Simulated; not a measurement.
**SnS2 (P-3m1): refractive index against wavelength**

The refractive index of SnS2 (P-3m1) along x below the direct gap (1.96 eV on the mesh) is read from one computed spectrum, n = √(Re ε). x, y and z are the Cartesian axes of the input cell.

Cell: a, b, c = 3.639, 3.639, 5.868 Å (primitive vectors), 3 atoms.

Method: PBE, independent particles, k-mesh 12×12×6 with interpolation inside its cells, Gaussian parameter 0.15 eV.

Launch of the response step: `dft run input.yaml --threads 4 --pin off --max-ram 8192MiB --backend cpu --events-out ev --progress --plain --runs-dir out`. The run took 24 s, on 4 threads of Arm Neoverse V1, with other jobs on the host.

| wavelength (nm) | photon energy E (eV) | n |
| --- | --- | --- |
| 3000 | 0.413 | 3.0078 |
| 2000 | 0.620 | 3.0227 |
| 1550 | 0.800 | 3.0412 |
| 1310 | 0.946 | 3.0605 |
| 1064 | 1.165 | ? |

In the single-oscillator model n² − 1 = E₀E_d/(E₀² − E²), so 1/(n² − 1) = E₀/E_d − E²/(E₀E_d) is linear in E².

Working, on the rows shown:

| x = E² (eV²) | y = 1/(n² − 1) |
| --- | --- |
| 0.170801 | 0.124272 |
| 0.384302 | 0.1229 |
| 0.639837 | 0.121228 |
| 0.895757 | 0.119522 |

Means: x̄ = 0.52267, ȳ = 0.12198. Σ(x − x̄)(y − ȳ) = -0.001939, Σ(x − x̄)² = 0.2959. Slope = -0.001939 / 0.2959 = -0.006553; intercept = ȳ − slope · x̄ = 0.12541. Turned back into n, the line misses the rows shown by at most 0.00017.

Q: Predict the last column of the withheld row from the fit.

A: At x = 1.3578 the line gives y = 0.11651, that is 3.0957. The run gave 3.0980, so the extrapolation is off by 0.0023, 3 % of the range in the table.

Refitted with all rows, the slope is -0.006706 and the intercept 0.12547. These give E₀ = √(intercept/−slope) = 4.33 eV and E_d = E₀/intercept = 34.5 eV; E₀ is 2.2 times the direct gap. The electronic limit at long wavelengths, without lattice vibrations, is n = √(1 + 1/intercept) = 2.995. The cell comes from an older database entry, whose edges can be off by a per cent or so. Excitons are left out and so are local fields; PBE gaps are as a rule too small. Spin-orbit coupling is left out.
